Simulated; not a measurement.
# P_Al in AlP (F-43m), charge +1, part 2 of 2

One charge state (+1) of a antisite in AlP (F-43m), run in a cell of 64 host atoms with 1 Al taken out and 1 P put in.

Plane-wave PAW DFT, LDA; relaxation and single points of a defect supercell at fixed charge in a uniform background.

So far: The starting structure; Relaxation, LDA.

**3. Levels and charges at this geometry**

Level of this step: plane-wave PAW DFT, LDA; single point of a charged defect supercell on the structure relaxed with LDA.

Defect states can disperse in a cell of this size, so the energy is taken again at a 2×2×2 shifted mesh, on the relaxed structure. This run also reports how far each state near the gap is spread, and the spin density at the nuclei.

The sampling is now a 2×2×2 shifted mesh.

qp1_M1.point/input.yaml reads:

```yaml
crystal:
  checkpoint: "../qp1_M1.relax_smeared.run"
  host: checkpoint
total_charge: 1
basis:
  ecutwfc: 420
  xc_grid: 2
hamiltonian:
  xc: lda
kpoints:
  mp_grid: { grid: [2, 2, 2], shift: [0.5, 0.5, 0.5] }
magnetization:
  spin_polarized: true
  initial_magnetization: 1
  spin_locking: { lock_magnetization: hard }
scf:
  occupations: { method: fermi_dirac, width: 0.01 }
  max_iter: 60
output:
  forces: true
  eigenvalues: true
  charged_corrections:
    epsilon: 8.31
    static_epsilon: 10.54
    defect_position: [0.5, 0.5, 0.5]
  eigenstates: { localisation: true }
  populations: true
  efg: {}
checkpoint:
  write: "../qp1_M1.point.run"
  compress: false
  write_wavefunctions: false
  write_every: 100000
```

The run is started by

```bash
$ dft run input.yaml --threads 4 --pin off --max-ram 9420MiB --backend cpu --events-out ev --progress --plain --runs-dir out
```

Numbers of over 12 decimals in the logs are rounded to 6 here.

The program printed:

```text
[...]
crystal.checkpoint: the structure is that of <dir>, a `relax` run, at its step 4: its result, under lda at a charge of 1 e; 64 atoms read, 0 with a starting moment; no density is read with it (checkpoint.read); crystal.structure_sha256 for this input is
[...]
Crystal: 64 atoms, lattice volume = 1283.528 Å³
Basis set: ecut = 420 eV, 25173 PW (Γ), exchange–correlation on 150×150×150 points (8 copies of the dense FFT grid, shifted against one another)
Bands: 193, of which v1, the nominal top of the filled ones, is band 129 counted from 1 (128 counted from 0)
Symmetry: 1 space group operations
[...]
k-points: 4 of 8 (time reversal used)
[...]
Starting moments: Σ|m| = 1 μB on 64 of 64 sites
[...]
SCF iter   1: F=—  HF=-39912.903199 eV  |F-HF|=—  |Δ(HF+E_count)|=         —  Δρ=2.46e-2 (↑2.42e-2 ↓2.46e-2)  dr2=4.40e1  dr2_m=1.67e-2  M=1.000 μB ∫|m|=1.000 μB  β_m=0.30  ethr=3.10e-3  ⟨swp⟩=9.0  Hψ=8776  notcnv=0  defer=215
[...]
SCF iter   9: F=-39897.755748 eV  HF=-39897.755748 eV  |F-HF|=5.97e-8  |Δ(HF+E_count)|=   8.48e-8  Δρ=8.67e-7 (↑8.67e-7 ↓8.34e-7)  dr2=9.47e-8  dr2_m=2.51e-11  M=1.000 μB ∫|m|=1.019 μB  ethr=3.89e-11  ⟨swp⟩=19.8  Hψ=11850  notcnv=0
SCF 1 converged in 9 iterations: F = -39897.755748 eV  dr2 = 9.47e-8
[...]
SCF converged after 9 iterations
Stability checked in part: among states of this total moment the steps that led to this state did not find it unstable. No probe was made; neither looks for a lower state of another moment (fixed_total_moment; see scf.lower_state_search)
Magnetization: 1.0000 μB (129.0000 up, 128.0000 down)
Absolute magnetization: 1.0193 μB (∫|ρ↑−ρ↓|, with the PAW one-centre terms)
[...]
Per-site moments (μB) at R_I (Å): [(0.000146464, 0.970588), (0.000199201, 0.969698), (0.000200588, 0.969735), [... 61 left out ...]
Free energy (F): -39897.755748 eV
[...]
Internal energy: -39897.755748 eV  (E = F + TS)
E sigma→0 (E₀):  -39897.755748 eV
Fermi energy:    6.256131 (↑ 6.498357, ↓ 5.592043) eV
[...]
--- Forces (eV/Å), atoms counted from 1 ---
  atom   1  Al     0.00009869    -0.00056829     0.00001743
  atom   2  Al    -0.02117099     0.00144712    -0.00055811
  [... 5 atoms left out ...]
  atom   8  P     -0.04090993    -0.03738236     0.03725062
  [... 10 atoms left out ...]
  atom  19  Al     0.01417280     0.01440307    -0.00655998
  [... 11 atoms left out ...]
  atom  31  P     -0.03396534     0.03611780    -0.03690261
  [... 2 atoms left out ...]
  atom  34  Al     0.00659734     0.01299134    -0.01385028
  [... 9 atoms left out ...]
  atom  44  Al    -0.01272187    -0.00711114    -0.01304466
  [... 1 atom left out ...]
  atom  46  P      0.03561973     0.04038581     0.03515163
  [... 3 atoms left out ...]
  atom  50  Al    -0.00790561     0.01467039     0.01358760
  atom  51  Al    -0.01304898     0.01317765     0.00845093
  [... 1 atom left out ...]
  atom  53  P      0.03777630    -0.03750319    -0.04088902
  [... 3 atoms left out ...]
  atom  57  P      0.00080314     0.00018426     0.00055861
  [... 7 atoms left out ...]
  max |Σ_I F_I| component: 2.33e-6 eV/Å
--- PAW observables at the nuclei: V_zz in 10²¹ V/m², potentials from the cell's mean, atoms counted from 1 ---
  [... 14 lines on atoms farther from the defect left out ...]
  atom   8  P  V_zz =    +9.406290   η = 0.0004   by run symmetry: allowed
            electrostatic potential = -1492.918460 V   contact ρ = 15879.828603 e/Å³   contact ρ_s (e/Å³): all electrons +0.643022, valence +0.626550
  [... 20 lines on atoms farther from the defect left out ...]
  atom  19  Al V_zz =    +1.046591   η = 0.2353   by run symmetry: allowed
[...]
atom  31  P  V_zz =    +9.407685   η = 0.0003   by run symmetry: allowed
[...]
atom  34  Al V_zz =    +1.046245   η = 0.2365   by run symmetry: allowed
[...]
atom  44  Al V_zz =    +1.043694   η = 0.2349   by run symmetry: allowed
[...]
atom  46  P  V_zz =    +9.408076   η = 0.0005   by run symmetry: allowed
[...]
atom  50  Al V_zz =    +1.044585   η = 0.2325   by run symmetry: allowed
[...]
atom  51  Al V_zz =    +1.042936   η = 0.2329   by run symmetry: allowed
[...]
atom  53  P  V_zz =    +9.405041   η = 0.0005   by run symmetry: allowed
[...]
atom  57  P  V_zz =    -0.003421   η = 0.9901   by run symmetry: allowed
[...]
--- Charged-cell corrections in eV (Makov–Payne, q = +1.000 e, ε = 8.310 of the electrons, 10.540 with the ions) ---
[...]
E_corr1          = +0.226199  (monopole, q²α_M/2εL)
  F Makov-Payne    = n/a  (the rows are of the electrons' constant alone; dft place-levels tells what screens the charge)
[...]
--- Band table (eV; the first three rows and the last of 8) ---
[...]
[... further k-points left out ...]
--- Löwdin populations: 64 sites ---
  site symbol       q [e]    m [muB]
     0     Al      2.6145     0.0010
     1     Al      2.6145     0.0015
  [... 5 atoms left out ...]
     7      P      5.1636     0.1056
  [... 10 atoms left out ...]
    18     Al      2.6231     0.0071
  [... 11 atoms left out ...]
    30      P      5.1639     0.1066
  [... 2 atoms left out ...]
    33     Al      2.6231     0.0072
  [... 9 atoms left out ...]
    43     Al      2.6231     0.0072
  [... 1 atom left out ...]
    45      P      5.1637     0.1060
  [... 3 atoms left out ...]
    49     Al      2.6231     0.0072
    50     Al      2.6231     0.0072
  [... 1 atom left out ...]
    52      P      5.1637     0.1058
  [... 3 atoms left out ...]
    56      P      4.6454     0.2012
  [... 7 atoms left out ...]
  spilling = 0.007710 (of n_electrons = 257.000000)
```

Wall time 2.7 min (4 threads of Arm Neoverse V1, shared host); peak memory 4.7 GiB.

Under LDA at a 2×2×2 shifted mesh the largest force component on this structure is 0.04 eV/Å.

From eigenstates.tsv, first k-point; energies on the run's zero. The participation number counts the atoms that a state is spread over, of 64; bands count from 0.

| spin | band | energy (eV) | occupation | participation | largest share on | share |
| --- | --- | --- | --- | --- | --- | --- |
| down | 122 | 4.327 | 1.00 | 47.9 | P61 | 0.04 |
| down | 123 | 4.553 | 1.00 | 39.8 | P22 | 0.07 |
| down | 124 | 4.553 | 1.00 | 39.8 | P13 | 0.06 |
| down | 125 | 4.604 | 1.00 | 44.7 | P32 | 0.03 |
| down | 126 | 4.866 | 1.00 | 48.7 | P7 | 0.03 |
| down | 127 | 4.866 | 1.00 | 48.7 | P5 | 0.03 |
| down | 128 | 6.311 | 0.00 | 15.3 | P57 | 0.13 |
| down | 129 | 6.839 | 0.00 | 44.4 | P57 | 0.08 |
| down | 130 | 6.840 | 0.00 | 44.4 | P57 | 0.08 |
| down | 131 | 6.940 | 0.00 | 34.0 | P8 | 0.09 |
| down | 132 | 7.457 | 0.00 | 36.1 | P57 | 0.10 |
| up | 123 | 4.544 | 1.00 | 39.2 | P22 | 0.07 |
| up | 124 | 4.544 | 1.00 | 39.2 | P13 | 0.06 |
| up | 125 | 4.597 | 1.00 | 44.7 | P32 | 0.03 |
| up | 126 | 4.857 | 1.00 | 48.5 | P7 | 0.03 |
| up | 127 | 4.857 | 1.00 | 48.5 | P5 | 0.03 |
| up | 128 | 6.200 | 1.00 | 14.6 | P57 | 0.13 |
| up | 129 | 6.803 | 0.00 | 39.6 | P57 | 0.09 |
| up | 130 | 6.803 | 0.00 | 39.6 | P57 | 0.09 |
| up | 131 | 6.891 | 0.00 | 29.9 | P57 | 0.11 |
| up | 132 | 7.412 | 0.00 | 34.9 | P57 | 0.11 |
| up | 133 | 7.412 | 0.00 | 34.9 | P57 | 0.11 |

Under LDA at the first k-point of a 2×2×2 shifted mesh, the highest filled state is spin up, spread over 15 of 64 atoms, and the lowest empty one, 0.11 eV above it, is spin down, spread over 15 of 64 atoms.

Valence electrons by atom (Löwdin), nearest atoms first, with the excess over far atoms of the same element, which can also hold differences between inequivalent host sites (the log counts sites from 0):

```csv
atom,distance from the centre (Å),electrons,excess
P57,0.00,4.645,-0.658
P53,2.29,5.164,-0.139
P8,2.29,5.164,-0.139
P46,2.29,5.164,-0.139
P31,2.30,5.164,-0.139
Al51,3.84,2.623,0.008
Al34,3.84,2.623,0.008
Al50,3.84,2.623,0.008
```

The largest moments in the atoms' spheres: P57 0.11, P31 0.05, P46 0.05, P53 0.05, P8 0.05, Al33 0.01 μB.

Contact couplings A = (2/3) μ0 ge μB gN μN ρs / (2S h), for each element's most abundant magnetic isotope:

```
atom  isotope  distance from the centre (Å)  contact spin density (e/Å³)  A (MHz)
 P57      31P                          0.00                         10.4   2779.6
 P31      31P                          2.30                        0.651    174.7
 P53      31P                          2.29                        0.646    173.3
 P46      31P                          2.29                        0.645    173.2
  P8      31P                          2.29                        0.643    172.6
 Al9     27Al                          7.68                        0.203     35.1
Al33     27Al                          7.68                        0.203     35.0
Al17     27Al                          7.68                        0.203     35.0
 P47      31P                          5.90                        0.104     27.9
 P55      31P                          5.90                        0.104     27.9
```

From the caveats of place-levels on the LDA run of this state at a 2×2×2 shifted mesh, each cut to its opening words:

- charge +1 (1 μB): it parts from the run at its places by a charge that spreads by about 2 Å along one vector (1.9 Å or more is wide), by the spins about the atoms, where the [...]

**4. Summary of results**

```
charge                                                                 : +1
total moment                                                           : 1.00 μB, locked in the input
energy gained in the first finished relaxation of this state as set up : 1.10 eV, from the randomly displaced start
largest displacement from the ideal sites                              : 0.06 Å
neighbours of P57                                                      : P 2.29, P 2.29, P 2.29, P 2.29, Al 3.84, Al 3.84, Al 3.84, Al 3.84, Al 3.84, Al 3.84, Al 3.84, Al 3.84, Al 3.84, Al 3.84 Å
correction by place-levels, image charge and alignment (LDA)           : 0.19 eV
move of P57 off its site                                               : 0.00 Å
highest filled state at the first k-point                              : spin up, spread over 15 of 64 atoms
lowest empty state at the first k-point                                : 0.11 eV above it, spin down, spread over 15 of 64 atoms
largest contact hyperfine coupling                                     : 2780 MHz (31P, P57)
```

What this shows: At charge +1 the cell relaxes by 1.10 eV from its start (a figure that depends in part on that start) in its first finished relaxation; after the last one (LDA) atoms stand up to 0.06 Å from the ideal sites; at the first k-point the highest filled state is spread over 15 of 64 atoms and the lowest empty one lies 0.11 eV above it. place-levels (LDA) holds charge +1 at 1 μB, and puts (+1/0) at 1.06 eV above the valence top, with a gap of 1.42 eV. The energy fell by 1.103 eV from the randomly displaced start; against the sites as typed, P8 ends farthest off, by 0.06 Å, once the mean shift is taken out. Against a neutral run at the same places, place-levels reads the difference in charge as wide (2.05 Å where it is widest against the cell, wide from 1.88 Å); the carrier so read can be that of either run. Keep in mind: LDA makes the gap too small and tends to spread out bound carriers.

[Logs are printed without paths, hosts, clocks, repeated set-up lines and the standing remarks that a program may print on its own settings, such as how far it seeks lower states.]

[Hosts, paths, dates, database ids (printed as entryN), source tags and the programs' standing remarks are cut or masked in the printed files.]

[A defect's name tells the site on which it was built; relaxed atoms can leave that site.]

[For some hosts the program warned that the k-mesh of the response run may be too coarse for force constants and the static dielectric constant; such warnings are not shown here.]
